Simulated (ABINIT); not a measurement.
# Iridium (Fm-3m): phonons and their coupling to the electrons, part 4 of 5

Aim: phonons of metallic Iridium (Fm-3m) and how strongly they couple to the electrons.

ABINIT 10.8.3; DFT PBE, scalar-relativistic, plane waves, PseudoDojo norm-conserving pseudopotentials.

So far. Step 7 (Dispersion): All branches are real along the path. Step 8 (Sums over the zone): At 300 K the heat capacity has reached 96 % of the Dulong-Petit value. The relaxed cell has a = 3.867 Å (conventional setting).

The database entry behind the starting cell differs from later determinations by our own check (0.1 to 0.3 % short, probably kX units), so it need not match the best structure at ambient conditions.

## Step 10: Coupling on the Fermi surface

The double-delta sum over the Fermi surface is done by tetrahedra, which need no width.

Input file eph.abi:

```
# electron-phonon driver
optdriver 7
eph_task 1
getwfk_filepath "nscfo_WFK"
getddb_filepath "all_DDB"
getdvdb_filepath "all_DVDB"
ddb_ngqpt 4 4 4
eph_intmeth 2
eph_fsewin 0.15
symdynmat 0
dipdip 0
dipquad 0
quadquad 0
ph_ngqpt 12 12 12
ph_nqshift 1
ph_qshift 0.0 0.0 0.0
ph_intmeth 1
ph_smear 3.0 meV
ph_ndivsm 8
ph_nqpath 3
ph_qpath 
    0.0 0.0 0.0
    0.5 0.0 0.5
    0.625 0.25 0.625
prtphdos 0

# basis, mesh and filling
ecut 30.0
ngkpt 36 36 36
nshiftk 1
shiftk 0.0 0.0 0.0
istwfk *1
occopt 7
tsmear 0.01
nband 15
nstep 100
diemac 1000000.0
prtebands 0
prtgsr 0

# cell and atoms
acell 3*1.0 Angstrom
rprim 
    0.0 1.933734599 1.933734599
    1.933734599 0.0 1.933734599
    1.933734599 1.933734599 0.0
ntypat 1
znucl 77
natom 1
typat 1
xred 
    0.0 0.0 0.0
pp_dirpath "./pseudo"
pseudos "Ir.upf"
```

Command:

```
mrgdv merge all_DVDB dfpt_gammao_POT1 dfpt_qo_DS1_POT1 dfpt_qo_DS1_POT2 dfpt_qo_DS2_POT1 dfpt_qo_DS2_POT2 dfpt_qo_DS3_POT1 dfpt_qo_DS4_POT1 dfpt_qo_DS4_POT2 dfpt_qo_DS4_POT3 dfpt_qo_DS5_POT1 dfpt_qo_DS5_POT3 dfpt_qo_DS6_POT1 dfpt_qo_DS7_POT1 dfpt_qo_DS7_POT2
OMP_NUM_THREADS=1 mpirun -n 8 abinit eph.abi > eph.log
```

eph.abo, the main output file:

```text
[banners, grids, parts of the stress and lines that vanish by symmetry left out]
- input  file    -> eph.abi
- output file    -> eph.abo
- root for input  files -> ephi
- root for output files -> epho

 Symmetries : space group Fm -3 m (#225); Bravais cF (face-center cubic)
================================================================================
 Values of the parameters that define the memory need of the present run
     intxc =       0    ionmov =       0      iscf =       7    lmnmax =       8
     lnmax =       8     mgfft =      27  mpssoang =       4    mqgrid =    3001
     natom =       1  nloc_mem =       1    nspden =       1   nspinor =       1
    nsppol =       1      nsym =      48    n1xccc =    2501    ntypat =       1
    occopt =       7   xclevel =       2
-    mband =          15        mffmem =           1         mkmem =         155
       mpw =         785          nfft =       19683          nkpt =        1240
================================================================================
================================================================================

--------------------------------------------------------------------------------
------------- Echo of variables that govern the present computation ------------
--------------------------------------------------------------------------------
-
- outvars: echo of selected default values
-   iomode0 =  0 , fftalg0 =312 , wfoptalg0 =  0
-
- outvars: echo of global parameters not present in the input file
-  max_nthreads =    1
-
 -outvars: echo values of preprocessed input variables --------
            acell      1.8897261259E+00  1.8897261259E+00  1.8897261259E+00 Bohr
              amu      1.92220000E+02
        ddb_ngqpt        4    4    4
           dipdip           0
          dipquad           0
             ecut      3.00000000E+01 Hartree
       eph_fsewin      1.50000000E-01 Hartree
-          fftalg         312
           istwfk        1    0    0    0    0    0    0    0    0    0
                         0    0    0    0    0    0    0    0    1    0
                         0    0    0    0    0    0    0    0    0    0
                         0    0    0    0    0    0    0    0    0    0
                         0    0    0    0    0    0    0    0    0    0
                       outvar_i_n : Printing only first  50 k-points.
              ixc     -101130
              kpt      0.00000000E+00  0.00000000E+00  0.00000000E+00
                       2.77777778E-02  0.00000000E+00  0.00000000E+00
                       5.55555556E-02  0.00000000E+00  0.00000000E+00
                       8.33333333E-02  0.00000000E+00  0.00000000E+00
                       [...]
                       outvar_i_n : Printing only first  50 k-points.
         kptrlatt       36    0    0      0   36    0      0    0   36
          kptrlen      1.86042957E+02
P           mkmem         155
            natom           1
            nband          15
            ngfft          27      27      27
             nkpt        1240
            nstep         100
             nsym          48
           ntypat           1
              occ      2.000000  2.000000  2.000000  2.000000  2.000000  2.000000
                       2.000000  2.000000  1.000000  0.000000  0.000000  0.000000
                       0.000000  0.000000  0.000000
                       2.000000  2.000000  2.000000  2.000000  2.000000  2.000000
                       [...]
                       prtocc : prtvol=0, do not print more k-points.
           occopt           7
        optdriver           7
       ph_intmeth        1
        ph_ndivsm           8
         ph_ngqpt       12   12   12
        ph_nqpath           3
         ph_smear      1.10247967E-04 Hartree
        prtebands           0
           prtgsr           0
         prtphdos           0
         quadquad           0
            rprim      0.0000000000E+00  1.9337345990E+00  1.9337345990E+00
                       1.9337345990E+00  0.0000000000E+00  1.9337345990E+00
                       1.9337345990E+00  1.9337345990E+00  0.0000000000E+00
          spgroup         225
        symdynmat        0
           symrel      1  0  0   0  1  0   0  0  1      -1  0  0   0 -1  0   0  0 -1
                       0 -1  1   0 -1  0   1 -1  0       0  1 -1   0  1  0  -1  1  0
                      -1  0  0  -1  0  1  -1  1  0       1  0  0   1  0 -1   1 -1  0
                       0  1 -1   1  0 -1   0  0 -1       0 -1  1  -1  0  1   0  0  1
                       [...]
            typat      1
              wtk        0.00002    0.00017    0.00017    0.00017    0.00017    0.00017
                         0.00017    0.00017    0.00017    0.00017    0.00017    0.00017
                         0.00017    0.00017    0.00017    0.00017    0.00017    0.00017
                         0.00009    0.00013    0.00051    0.00051    0.00051    0.00051
                       [...]
                       outvars : Printing only first  50 k-points.
            znucl       77.00000

================================================================================

 chkinp: Checking input parameters for consistency.

================================================================================
== DATASET  1 ==================================================================
-   mpi_nproc: 8, omp_nthreads: 1 (-1 if OMP is not activated)

--- !DatasetInfo
iteration_state: {dtset: 1, }
dimensions: {natom: 1, nkpt: 1240, mband: 15, nsppol: 1, nspinor: 1, nspden: 1, mpw: 785, }
cutoff_energies: {ecut:  30.0, pawecutdg:  -1.0, }
electrons: {nelect:   1.70000000E+01, charge:   0.00000000E+00, occopt:   7.00000000E+00, tsmear:   1.00000000E-02, }
meta: {optdriver: 7, eph_task: 1, }
...

 mkfilename: getwfk from: nscfo_WFK

 mkfilename: getddb from: all_DDB

 mkfilename: getdvdb from: all_DVDB

- Reading GS states from WFK file: nscfo_WFK
- Reading DDB from file: all_DDB
- Reading DVDB from file: all_DVDB

  ==== Info on the Cryst% object ====
 Real(R)+Recip(G) space primitive vectors, cartesian coordinates (Bohr,Bohr^-1):
 R(1)=  0.0000000  3.6542288  3.6542288  G(1)= -0.1368278  0.1368278  0.1368278
 R(2)=  3.6542288  0.0000000  3.6542288  G(2)=  0.1368278 -0.1368278  0.1368278
 R(3)=  3.6542288  3.6542288  0.0000000  G(3)=  0.1368278  0.1368278 -0.1368278
 Unit cell volume ucvol=  9.7592670E+01 bohr^3
 Angles (23,13,12)=  6.00000000E+01  6.00000000E+01  6.00000000E+01 degrees
 Time-reversal symmetry is present
 Reduced atomic positions [iatom, xred, symbol]:
    1)    0.0000000  0.0000000  0.0000000  Ir

 DDB file with 8 blocks has been read.
- Cannot find dielectric tensor and Born effective charges in DDB file: all_DDB
 Values initialized with zeros.
- Cannot find quadrupole tensor in DDB file: all_DDB
 Values initialized with zeros.
       Homogeneous q point set in the B.Z.
 Grid q points  :       64
  1)   0.00000000E+00  0.00000000E+00  0.00000000E+00
  2)   2.50000000E-01  0.00000000E+00  0.00000000E+00
  3)   5.00000000E-01  0.00000000E+00  0.00000000E+00
  4)  -2.50000000E-01  0.00000000E+00  0.00000000E+00
  5)   0.00000000E+00  2.50000000E-01  0.00000000E+00
  6)   2.50000000E-01  2.50000000E-01  0.00000000E+00
  7)   5.00000000E-01  2.50000000E-01  0.00000000E+00
  8)  -2.50000000E-01  2.50000000E-01  0.00000000E+00
  9)   0.00000000E+00  5.00000000E-01  0.00000000E+00
 10)   2.50000000E-01  5.00000000E-01  0.00000000E+00
 11)   5.00000000E-01  5.00000000E-01  0.00000000E+00
 12)  -2.50000000E-01  5.00000000E-01  0.00000000E+00
 13)   0.00000000E+00 -2.50000000E-01  0.00000000E+00
 14)   2.50000000E-01 -2.50000000E-01  0.00000000E+00
[...]
58)   2.50000000E-01  5.00000000E-01 -2.50000000E-01
 59)   5.00000000E-01  5.00000000E-01 -2.50000000E-01
 60)  -2.50000000E-01  5.00000000E-01 -2.50000000E-01
 61)   0.00000000E+00 -2.50000000E-01 -2.50000000E-01
 62)   2.50000000E-01 -2.50000000E-01 -2.50000000E-01
 63)   5.00000000E-01 -2.50000000E-01 -2.50000000E-01
 64)  -2.50000000E-01 -2.50000000E-01 -2.50000000E-01

 The interatomic forces have been obtained

--- Pseudopotential description ------------------------------------------------
- pspini: atom type   1  psp file is ./pseudo/Ir.upf

   4.70446538E+02                                ecore*ucvol(ha*bohr**3)
--------------------------------------------------------------------------------

 Linear tetrahedron method.
 Mesh step:  10.0 (meV) with npts: 13450
 From emin: -83.0 to emax:  51.5 (eV)
 Number of k-points in the IBZ: 1240
 Fermi level:   1.74623710E+01 (eV)
 Total electron DOS at Fermi level in states/eV:   9.41815026E-01
 Total number of electrons at eF:   17.0

- Writing electron DOS to file: epho_EDOS

 ==== Fermi surface info ====
 FS integration done with tetrahedron method
 Total number of k-points in the full mesh: 46656
 For spin: 1
    Number of BZ k-points close to the Fermi surface: 46656 [100.0 %]
    Maximum number of bands crossing the Fermi level: 5
    min band: 6
    Max band: 10

 q-point =    0.000000E+00    0.000000E+00    0.000000E+00
 Mode number    Frequency (Ha)  Linewidth (Ha)  Lambda(q,n)
    1        0.000000E+00    0.000000E+00    0.000000E+00
    2        0.000000E+00    0.000000E+00    0.000000E+00
    3        0.000000E+00    0.000000E+00    0.000000E+00

 q-point =    2.500000E-01    0.000000E+00    0.000000E+00
 Mode number    Frequency (Ha)  Linewidth (Ha)  Lambda(q,n)
    1        3.886345E-04    2.208535E-06    1.816166E-01
    2        3.886345E-04    2.210532E-06    1.817808E-01
    3        7.443593E-04    3.596429E-06    8.061951E-02

 q-point =    5.000000E-01    0.000000E+00    0.000000E+00
 Mode number    Frequency (Ha)  Linewidth (Ha)  Lambda(q,n)
    1        5.184242E-04    4.072463E-06    1.882004E-01
    2        5.184242E-04    4.066835E-06    1.879403E-01
    3        8.817383E-04    4.817860E-06    7.696772E-02

 q-point =    2.500000E-01    2.500000E-01    0.000000E+00
 Mode number    Frequency (Ha)  Linewidth (Ha)  Lambda(q,n)
    1        5.077527E-04    1.753612E-06    8.448173E-02
    2        5.077527E-04    1.754387E-06    8.451911E-02
    3        7.960770E-04    1.831320E-06    3.589119E-02

 q-point =    5.000000E-01    2.500000E-01    0.000000E+00
 Mode number    Frequency (Ha)  Linewidth (Ha)  Lambda(q,n)
    1        6.048518E-04    4.378213E-06    1.486390E-01
    2        6.772417E-04    1.020292E-05    2.762938E-01
[...]
q-point =   -2.500000E-01    2.500000E-01    0.000000E+00
 Mode number    Frequency (Ha)  Linewidth (Ha)  Lambda(q,n)
[...]
3        8.334962E-04    1.136609E-05    2.032065E-01

 q-point =    5.000000E-01    5.000000E-01    0.000000E+00
 Mode number    Frequency (Ha)  Linewidth (Ha)  Lambda(q,n)
    1        6.439501E-04    6.087570E-06    1.823364E-01
    2        6.439501E-04    6.087570E-06    1.823364E-01
    3        8.707335E-04    1.478834E-05    2.422606E-01

 q-point =   -2.500000E-01    5.000000E-01    2.500000E-01
 Mode number    Frequency (Ha)  Linewidth (Ha)  Lambda(q,n)
    1        7.180163E-04    7.109714E-06    1.712842E-01
    2        7.493474E-04    9.362534E-06    2.070908E-01
    3        7.493474E-04    9.335857E-06    2.065007E-01

 lambda=   0.5385

== END DATASET(S) ==============================================================
================================================================================

 -outvars: echo values of variables after computation
            acell      1.8897261259E+00  1.8897261259E+00  1.8897261259E+00 Bohr
           etotal      0.0000000000E+00
            fcart      0.0000000000E+00  0.0000000000E+00  0.0000000000E+00
           strten      0.0000000000E+00  0.0000000000E+00  0.0000000000E+00
================================================================================
```

Wall time 4.5 min (8 MPI ranks of AMD EPYC 7B13 (Zen 3), shared host).

Read from the output:

* electron-phonon coupling constant: 0.5385
* density of states at the Fermi level: 0.9418 states/eV/cell
* logarithmic mean frequency weighted by the coupling: 204.9 K

Couplings of single modes at the solved wavevectors; frequencies and widths converted from Hartree. Mode couplings:

| q (fractions) | mode | frequency (cm⁻¹) | lambda | linewidth (GHz) |
| --- | --- | --- | --- | --- |
| 0.25 0 0 | 1 | 85.3 | 0.1816 | 14.53 |
| 0.25 0 0 | 2 | 85.3 | 0.1818 | 14.54 |
| 0.25 0 0 | 3 | 163.4 | 0.0806 | 23.66 |
| 0.5 0 0 | 1 | 113.8 | 0.1882 | 26.8 |
| 0.5 0 0 | 2 | 113.8 | 0.1879 | 26.76 |
| 0.5 0 0 | 3 | 193.5 | 0.077 | 31.7 |
| 0.25 0.25 0 | 1 | 111.4 | 0.0845 | 11.54 |
| 0.25 0.25 0 | 2 | 111.4 | 0.0845 | 11.54 |
| 0.25 0.25 0 | 3 | 174.7 | 0.0359 | 12.05 |
| 0.5 0.25 0 | 1 | 132.7 | 0.1486 | 28.81 |
| 0.5 0.25 0 | 2 | 148.6 | 0.2763 | 67.13 |
| 0.5 0.25 0 | 3 | 182.2 | 0.1506 | 55 |
| -0.25 0.25 0 | 1 | 123.6 | 0.1116 | 18.75 |
| -0.25 0.25 0 | 2 | 137.7 | 0.4122 | 85.91 |
| -0.25 0.25 0 | 3 | 182.9 | 0.2032 | 74.79 |
| 0.5 0.5 0 | 1 | 141.3 | 0.1823 | 40.05 |
| 0.5 0.5 0 | 2 | 141.3 | 0.1823 | 40.05 |
| 0.5 0.5 0 | 3 | 191.1 | 0.2423 | 97.3 |
| -0.25 0.5 0.25 | 1 | 157.6 | 0.1713 | 46.78 |
| -0.25 0.5 0.25 | 2 | 164.5 | 0.2071 | 61.6 |
| -0.25 0.5 0.25 | 3 | 164.5 | 0.2065 | 61.43 |

ω_log is not in the output file: it is worked out here from the mode couplings with the weights of the stars. The run also writes an interpolated α²F; it is smeared by 3 meV, which distorts soft spectra, and is not used here.

λ sums to 0.54 on the q mesh, where the acoustic modes at Γ count as zero; the strongest single coupling, 0.41, is that of mode 2 at q = (-0.25 0.25 0) (the Gaussian sums give totals of 0.48 and 0.45).

(Continued in part 5 of 5.)

[Host names and launcher messages were left out of these logs when they were recorded.]

[Logs are printed without paths, hosts, clocks, repeated set-up lines and the standing remarks that a program may print on its own settings, such as how far it seeks lower states.]

[Hosts, paths, dates, database ids (printed as entryN), source tags and the programs' standing remarks are cut or masked in the printed files.]
